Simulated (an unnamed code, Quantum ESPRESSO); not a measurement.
## Mode couplings of Pb (Fm-3m) in a second program

Wanted: phonons, linewidths and couplings of Pb (Fm-3m) from a second program.

Calculated with the unnamed code and Quantum ESPRESSO 7.5; DFT PBE, scalar-relativistic, plane waves, PAW, in the first sound run; inputs show where later runs differ.

This is a report of a sequence of runs, with most program output left out.

**1. The structure**

The structure is cubic, space group Fm-3m (No. 225). The conventional cell has a = 4.950 Å, b = 4.950 Å, c = 4.950 Å, α = 90.00°, β = 90.00°, γ = 90.00°. Nearest to Pb lie 12 Pb at 3.50 Å.

**2. Relaxing cell and atoms**

Lattice constant and positions set the bands and the force constants, so the cell is relaxed first.

input.yaml

```yaml
crystal:
  lattice:
    - [0.0, 2.47502, 2.47502]
    - [2.47502, 0.0, 2.47502]
    - [2.47502, 2.47502, 0.0]
  atoms:
    - { symbol: Pb, position: [0.0, 0.0, 0.0] }
kpoints:
  mp_grid: { grid: [10, 10, 10] }
hamiltonian:
  xc: pbe
scf:
  occupations: { method: gaussian, width: 0.1 }
output:
  forces: true
  stress: true
  eigenvalues: true
relax:
  adjacent_minimum: "off"
  f_tol: 0.005
  max_steps: 80
  cell: { stress_tol: 0.05 }
```

Command:

```
$ dft run input.yaml --threads 4 --pin off --max-ram 8192MiB --backend cpu --events-out ev --progress --plain --runs-dir out
```

The job ended after 0.97 s (4 threads of Arm Neoverse V2, shared host; peak memory 0.3 GiB; 3 s of CPU time).

Relaxation path:

```csv
step,energy less that of the first step (eV),largest force component (eV/Å),pressure (GPa),volume (Å³)
1,0.0000,0.0000,2.15,30.32
2,-0.0096,0.0000,0.02,31.83
3,-0.0098,0.0000,0.02,31.83
```

The log counts 1 steps on a newly chosen plane-wave basis, not all of them marked here; energy and pressure can jump at such steps.

```csv
"conventional cell, symmetrised",before,after,change
a (Å),4.950,5.031,+1.6 %
b (Å),4.950,5.031,+1.6 %
c (Å),4.950,5.031,+1.6 %
volume (Å³/atom),30.32,31.83,+5.0 %
```

The relaxed structure:

```
Pb
1.0
     0.00000    2.51547    2.51547
     2.51547    0.00000    2.51547
     2.51547    2.51547    0.00000
Pb
1
Direct
  0.00000 0.00000 0.00000
```

This step gave:

```yaml
pressure: 0.02374 GPa
volume_per_atom: 31.83 Å³
metallic_on_mesh: yes
gap_on_the_k_mesh: 0 eV
```

The largest force is now zero by symmetry and the largest stress component 0.024 GPa.

**3. Second program, ground state**

ph.x needs a tightly converged ground state on the same k mesh; the cell is that of the step before.

This step: DFT PBE, scalar-relativistic, plane waves, GBRV ultrasoft pseudopotentials (Quantum ESPRESSO 7.5).

pw.in

```
&CONTROL
  calculation = 'scf'
  prefix      = 'x'
  outdir      = './tmp'
  pseudo_dir  = './pseudo'
  tprnfor     = .true.
  tstress     = .true.
/
&SYSTEM
  ibrav       = 0
  nat         = 1
  ntyp        = 1
  ecutwfc     = 45.0
  ecutrho     = 360.0
  occupations = 'smearing'
  smearing    = 'fd'
  degauss     = 0.00734986
  nbnd        = 14
/
&ELECTRONS
  conv_thr    = 1.0d-11
  mixing_beta = 0.5
/
ATOMIC_SPECIES
 Pb    207.2000  Pb.upf
CELL_PARAMETERS angstrom
     0.000000000    2.515474845    2.515474845
     2.515474845    0.000000000    2.515474845
     2.515474845    2.515474845    0.000000000
ATOMIC_POSITIONS crystal
 Pb     0.000000000   0.000000000   0.000000000
K_POINTS automatic
 10 10 10 0 0 0
```

Command:

```
$ OMP_NUM_THREADS=1 mpirun -n 4 pw.x -nk 4 -in pw.in > pw.x.log
```

This step gave:

```yaml
pressure: -0.071 GPa
```

With these potentials, mesh and smearing the cell is at -0.071 GPa.

**4. Second program, linear response: Fermi–Dirac smearing of 0.1 eV**

ph.x gives each mode's frequency and linewidth; λ of a mode follows from Gaussian double-delta sums over the k mesh, here at four widths.

ph.in

```
phonons and couplings
&INPUTPH
  prefix          = 'x'
  outdir          = './tmp'
  tr2_ph          = 1.0d-15
  fildyn          = 'x.dyn'
  fildvscf        = 'dvscf'
  ldisp           = .true.
  nq1             = 2
  nq2             = 2
  nq3             = 2
  electron_phonon = 'simple'
  el_ph_ngauss    = 0
  el_ph_sigma     = 0.00734986
  el_ph_nsigma    = 4
  alpha_mix(1)    = 0.5
  amass(1)        = 207.2
/
```

Command:

```
$ OMP_NUM_THREADS=1 mpirun -n 4 ph.x -nk 4 -in ph.in > ph.x.log
```

This step gave:

```yaml
highest_frequency_solved_or_plainly_interpolated: 66.04 cm⁻¹
omega_log_against_width: 4.88, 4.969, 5.02, 5.067 meV, at widths 0.1 to 0.4 eV
```

As ph.x prints them, no sum rule imposed; at the zone centre the sum is no linewidth. Double-delta sums:

| q1 | q2 | q3 | star | mode | omega (meV) | lambda_q, sigma 0.1 eV | lambda_q, sigma 0.2 eV | lambda_q, sigma 0.3 eV | lambda_q, sigma 0.4 eV | half width at sigma 0.2 (meV) |
| --- | --- | --- | --- | --- | --- | --- | --- | --- | --- | --- |
| 0 | 0 | 0 | 1 | 1 | 0.201 | 0 | 0 | 0 | 0 | 0 |
| 0 | 0 | 0 | 1 | 2 | 0.201 | 0 | 0 | 0 | 0 | 0 |
| 0 | 0 | 0 | 1 | 3 | 0.201 | 0 | 0 | 0 | 0 | 0 |
| 0 | 0 | 0.5 | 4 | 1 | 3.838 | 2.866 | 1.314 | 0.9301 | 0.7131 | 0.01658 |
| 0 | 0 | 0.5 | 4 | 2 | 3.838 | 2.866 | 1.314 | 0.9301 | 0.7131 | 0.01658 |
| 0 | 0 | 0.5 | 4 | 3 | 8.188 | 0.4827 | 0.346 | 0.3345 | 0.288 | 0.01985 |
| 0 | 0.5 | 0.5 | 3 | 1 | 4.898 | 2.00e-4 | 0.3255 | 0.5296 | 0.5659 | 0.0067 |
| 0 | 0.5 | 0.5 | 3 | 2 | 4.898 | 2.00e-4 | 0.3255 | 0.5296 | 0.5659 | 0.0067 |
| 0 | 0.5 | 0.5 | 3 | 3 | 6.992 | 4.177 | 1.999 | 1.43 | 1.186 | 0.08371 |

Mean over the q mesh without its centre; few wavevectors enter, so none of the widths can be taken as converged. The coupling constant λ, lambda by Gaussian width:

| Gaussian width (eV) | coupling constant λ, lambda |
| --- | --- |
| 0.100 | 5.34 |
| 0.200 | 2.83 |
| 0.300 | 2.32 |
| 0.400 | 1.97 |

λ runs from 5.34 at 0.1 eV to 1.97 at 0.4 eV.

**5. Matrix elements on the k mesh: PseudoDojo files, cutoff 761.919 eV, Fermi–Dirac smearing of 0.1 eV**

The exported deformation potentials allow the same Gaussian double-delta sums that other programs print.

This step: DFT PBE, scalar-relativistic, plane waves, PseudoDojo norm-conserving pseudopotentials (unnamed code).

input.yaml

```yaml
crystal:
  lattice:
    - [0.0, 2.5154748451, 2.5154748451]
    - [2.5154748451, 0.0, 2.5154748451]
    - [2.5154748451, 2.5154748451, 0.0]
  atoms:
    - { symbol: Pb, position: [0.0, 0.0, 0.0] }
kpoints:
  mp_grid: { grid: [8, 8, 8] }
hamiltonian:
  xc: pbe
  pseudopotentials: { kind: nc, accuracy: standard }
scf:
  occupations: { method: fermi_dirac, width: 0.1 }
  n_extra_bands: 10
output:
  eigenvalues: true
basis:
  ecutwfc: 761.919
phonons:
  method: dfpt
  qmesh: [2, 2, 2]
  temperatures: { t_max: 1000, t_step: 50 }
  qpath:
    path:
      - [[0.0, 0.0, 0.0], [0.5, 0.0, 0.5], [0.625, 0.25, 0.625]]
      - [[0.375, 0.375, 0.75], [0.0, 0.0, 0.0], [0.5, 0.5, 0.5], [0.5, 0.25, 0.75], [0.5, 0.0, 0.5]]
    npoints: 10
  electron_phonon_deformation_potentials: { window_half_width: 2.5 }
```

Command:

```
$ dft run input.yaml --threads 4 --pin off --max-ram 8192MiB --backend cpu --events-out ev --progress --plain --runs-dir out
```

Wall time 7.4 s (4 threads); peak memory 1.1 GiB.

Numbers from this step:

```
zero point energy                                                              : 0.008597 eV/cell
share of imaginary modes in the plain interpolation between solved wavevectors : 0
highest frequency, solved or plainly interpolated                              : 69.2 cm⁻¹
Debye temperature (second moment)                                              : 89 K
```

Allen's double-delta sum on the run's k mesh, delta = exp(-(x/sigma)^2)/(sigma sqrt(pi)); at the zone centre the sum is no linewidth. Double-delta sums:

| q1 | q2 | q3 | star | mode | omega (meV) | lambda_q, sigma 0.05 eV | lambda_q, sigma 0.1 eV | lambda_q, sigma 0.2 eV | lambda_q, sigma 0.3 eV | lambda_q, sigma 0.4 eV | half width at sigma 0.2 (meV) | <D²> at sigma 0.2 ((eV/Å)²) | nesting at sigma 0.2 (1/eV²) |
| --- | --- | --- | --- | --- | --- | --- | --- | --- | --- | --- | --- | --- | --- |
| 0 | 0 | -0.5 | 4 | 1 | 4.169 | 0.008184 | 0.06318 | 0.5325 | 0.4934 | 0.4509 | 0.004969 | 1.057 | 0.07416 |
| 0 | 0 | -0.5 | 4 | 2 | 4.169 | 0.008184 | 0.06318 | 0.5325 | 0.4934 | 0.4509 | 0.004969 | 1.057 | 0.07416 |
| 0 | 0 | -0.5 | 4 | 3 | 8.225 | 0.01522 | 0.06169 | 0.3752 | 0.6352 | 0.6584 | 0.01363 | 2.9 | 0.07416 |
| 0 | -0.5 | -0.5 | 3 | 1 | 6.024 | 2.20e-13 | 3.76e-4 | 0.02169 | 0.07346 | 0.1468 | 4.23e-4 | 0.1627 | 0.04099 |
| 0 | -0.5 | -0.5 | 3 | 2 | 6.024 | 2.20e-13 | 3.76e-4 | 0.02169 | 0.07346 | 0.1468 | 4.23e-4 | 0.1627 | 0.04099 |
| 0 | -0.5 | -0.5 | 3 | 3 | 8.574 | 2.54e-10 | 0.01248 | 0.506 | 0.5554 | 0.4967 | 0.01997 | 7.687 | 0.04099 |

Mean over the q mesh without its centre; few wavevectors enter, so none of the widths can be taken as converged. Table of coupling constant λ, lambda by Gaussian width:

| Gaussian width (eV) | coupling constant λ, lambda |
| --- | --- |
| 0.050 | 0.0181 |
| 0.100 | 0.113 |
| 0.200 | 1.06 |
| 0.300 | 1.23 |
| 0.400 | 1.23 |

Among the solved wavevectors the lowest mode, translations apart, is 33.6 cm⁻¹, so these are real on this k mesh.

**6. Ground state with pw.x**

This step: DFT PBE, scalar-relativistic, plane waves, PseudoDojo norm-conserving pseudopotentials (Quantum ESPRESSO 7.5).

Changes to pw.in since step 3:

```diff
@@ -12,4 +12,4 @@
   ntyp        = 1
-  ecutwfc     = 45.0
-  ecutrho     = 360.0
+  ecutwfc     = 56.0
+  ecutrho     = 224.0
   occupations = 'smearing'
@@ -32,2 +32,2 @@
 K_POINTS automatic
- 10 10 10 0 0 0
+ 8 8 8 0 0 0
```

Command:

```
$ OMP_NUM_THREADS=1 mpirun -n 4 pw.x -nk 4 -in pw.in > pw.x.log
```

This step gave:

```yaml
pressure: 0.215 GPa
```

With these potentials, mesh and smearing the cell is at 0.21 GPa.

**7. Second program, linear response: Fermi–Dirac smearing of 0.1 eV (run 2)**

ph.in is that of step 4.

Command:

```
$ OMP_NUM_THREADS=1 mpirun -n 4 ph.x -nk 4 -in ph.in > ph.x.log
```

This step gave:

```yaml
highest_frequency_solved_or_plainly_interpolated: 69.88 cm⁻¹
omega_log_against_width: 5.349, 5.59, 5.988, 6.055 meV, at widths 0.1 to 0.4 eV
```

As ph.x prints them, no sum rule imposed; at the zone centre the sum is no linewidth. Double-delta sums:

| q1 | q2 | q3 | star | mode | omega (meV) | lambda_q, sigma 0.1 eV | lambda_q, sigma 0.2 eV | lambda_q, sigma 0.3 eV | lambda_q, sigma 0.4 eV | half width at sigma 0.2 (meV) |
| --- | --- | --- | --- | --- | --- | --- | --- | --- | --- | --- |
| 0 | 0 | 0 | 1 | 1 | -0.2641 | 0 | 0 | 0 | 0 | 0 |
| 0 | 0 | 0 | 1 | 2 | -0.2641 | 0 | 0 | 0 | 0 | 0 |
| 0 | 0 | 0 | 1 | 3 | -0.2641 | 0 | 0 | 0 | 0 | 0 |
| 0 | 0 | 0.5 | 4 | 1 | 4.18 | 0.0631 | 0.5332 | 0.4938 | 0.4511 | 0.005004 |
| 0 | 0 | 0.5 | 4 | 2 | 4.18 | 0.0631 | 0.5332 | 0.4938 | 0.4511 | 0.005004 |
| 0 | 0 | 0.5 | 4 | 3 | 8.306 | 0.0605 | 0.367 | 0.623 | 0.6466 | 0.01361 |
| 0 | 0.5 | 0.5 | 3 | 1 | 6.049 | 4.00e-4 | 0.0212 | 0.0725 | 0.1453 | 4.14e-4 |
| 0 | 0.5 | 0.5 | 3 | 2 | 6.049 | 4.00e-4 | 0.0212 | 0.0725 | 0.1453 | 4.14e-4 |
| 0 | 0.5 | 0.5 | 3 | 3 | 8.664 | 0.0122 | 0.4931 | 0.5415 | 0.485 | 0.01989 |

Mean over the q mesh without its centre; few wavevectors enter, so none of the widths can be taken as converged. The coupling constant λ, lambda by Gaussian width:

```csv
Gaussian width (eV),"coupling constant λ, lambda"
0.100,0.112
0.200,1.05
0.300,1.22
0.400,1.22
```

λ runs from 0.112 at 0.1 eV to 1.22 at 0.4 eV.

**8. Outcome**

* phonon run of the rows without a label of their own: PBE, q 2×2×2, k 8×8×8
* coupling λ by Gaussian sums at 0.2 eV, Quantum ESPRESSO, GBRV, cutoff 612 eV, q 2×2×2, k 10×10×10: 2.83
* coupling λ by Gaussian sums at 0.2 eV, the unnamed code, PseudoDojo, cutoff 762 eV, q 2×2×2, k 8×8×8: 1.06
* coupling λ by Gaussian sums at 0.2 eV, Quantum ESPRESSO, PseudoDojo, cutoff 762 eV, q 2×2×2, k 8×8×8: 1.05

**Reading.** Under gradient-corrected functionals ph.x can misplace modes where the density is low; no frozen-phonon run checks these frequencies. With the same potentials, cutoff and meshes the two programs' mean λ differ by at most 1.1 % over the four widths. In the last run that gave them, λ from the Gaussian sums still varies by a factor of 11 between widths of 0.1 and 0.4 eV; these sums hold few wavevectors and leave out the zone centre. Spin–orbit coupling, left out here, matters for Pb.

[Logs are printed without paths, hosts, clocks, repeated set-up lines and the standing remarks that a program may print on its own settings, such as how far it seeks lower states.]

[Hosts, paths, dates, database ids (printed as entryN), source tags and the programs' standing remarks are cut or masked in the printed files.]
